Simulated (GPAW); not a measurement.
A computed Se K-edge spectrum of one site in a crystal of Se and Ti. Method: GPAW, LDA, excited-electron core hole (neutral cell) in a small cell, dipole transitions, broadening that rises with energy.

Energy from the lowest empty level; intensity scaled to a mean of 1 over the first 20 eV:

```
E (eV)  intensity
  -2.0       0.02
  -1.5       0.06
  -1.0       0.14
  -0.5       0.30
   0.0       0.51
   0.5       0.75
   1.0       0.95
   1.5       1.12
   2.0       1.23
   2.5       1.25
   3.0       1.13
   3.5       0.87
   4.0       0.58
   4.5       0.39
   5.0       0.34
   5.5       0.43
   6.0       0.59
   6.5       0.78
   7.0       0.98
   7.5       1.16
   8.0       1.31
   8.5       1.42
   9.0       1.49
   9.5       1.51
  10.0       1.51
  10.5       1.48
  11.0       1.42
  11.5       1.33
  12.0       1.24
  12.5       1.15
  13.0       1.08
  13.5       1.03
  14.0       1.00
  14.5       0.97
  15.0       0.94
  15.5       0.91
  16.0       0.88
  16.5       0.85
  17.0       0.83
  17.5       0.82
  18.0       0.82
  18.5       0.84
  19.0       0.86
  19.5       0.89
  20.0       0.92
  20.5       0.94
  21.0       0.94
  21.5       0.94
  22.0       0.94
  22.5       0.94
  23.0       0.94
  23.5       0.94
  24.0       0.94
  24.5       0.95
  25.0       0.96
  25.5       0.98
  26.0       0.99
  26.5       1.00
  27.0       1.01
  27.5       1.02
  28.0       1.03
  28.5       1.03
  29.0       1.04
  29.5       1.05
  30.0       1.07
  30.5       1.09
  31.0       1.11
  31.5       1.13
  32.0       1.15
```

Question: Which coordination does this site have?

A K edge sees empty p states; the first features are Se p mixed into the empty d states of the Ti neighbours, and the broad ones above probably into the cations' higher empty bands. It is atom 1 of TiSe2 (P-3m1), with 3 Ti at 2.55 Å (pyramidal, site symmetry 3m). Its main maxima below 30 eV lie at 2.4 eV (1.26) and 9.6 eV (1.52). A near-edge spectrum doesn't fix the structure by itself; it is matched against candidates. The script folds with a Gaussian, whereas the core hole's own line is a Lorentzian, so the onset is too steep and the first peak too high. The unit cell's mesh shows no gap over 0.35 eV. That is right for a metallic compound; for a small-gap or correlated insulator it would be the fault of the functional or of the assumed magnetic order, and the hole would be screened too well. The holes are only 6.0 Å apart, so the shape is probably not converged with cell size; no larger cell was run here. The structure is a published determination, not relaxed.

Run times and hardware (GPAW, LDA, TiSe2, cutoff 430 eV), all on 4 MPI ranks of AMD EPYC 9R14 (Zen 4), shared host:

| run | atoms | k-mesh | spectrum's k-mesh | empty bands | core hole | wall time |
| --- | --- | --- | --- | --- | --- | --- |
| SCF | 3 | 8×8×4 | – | – | – | 6.9 s |
| core-level spectrum | 9 | 4×5×5 | 5×5×5 | 134 | XCH | 2.2 min |

[Banner, clock and machine lines of the logs are left out without a mark of their own.]

[Logs are printed without paths, hosts, clocks, repeated set-up lines and the standing remarks that a program may print on its own settings, such as how far it seeks lower states.]

[Hosts, paths, dates, database ids (printed as entryN), source tags and the programs' standing remarks are cut or masked in the printed files.]

[Lists of maxima count a maximum above −3 eV only where it reaches 4 % of the highest in the window and stands out from its surroundings by 2 % of it (1.5 % where it reaches 55 %); shoulders and weaker maxima are passed over, and of the rest the first, up to two pre-edge ones and the few strongest are named.]
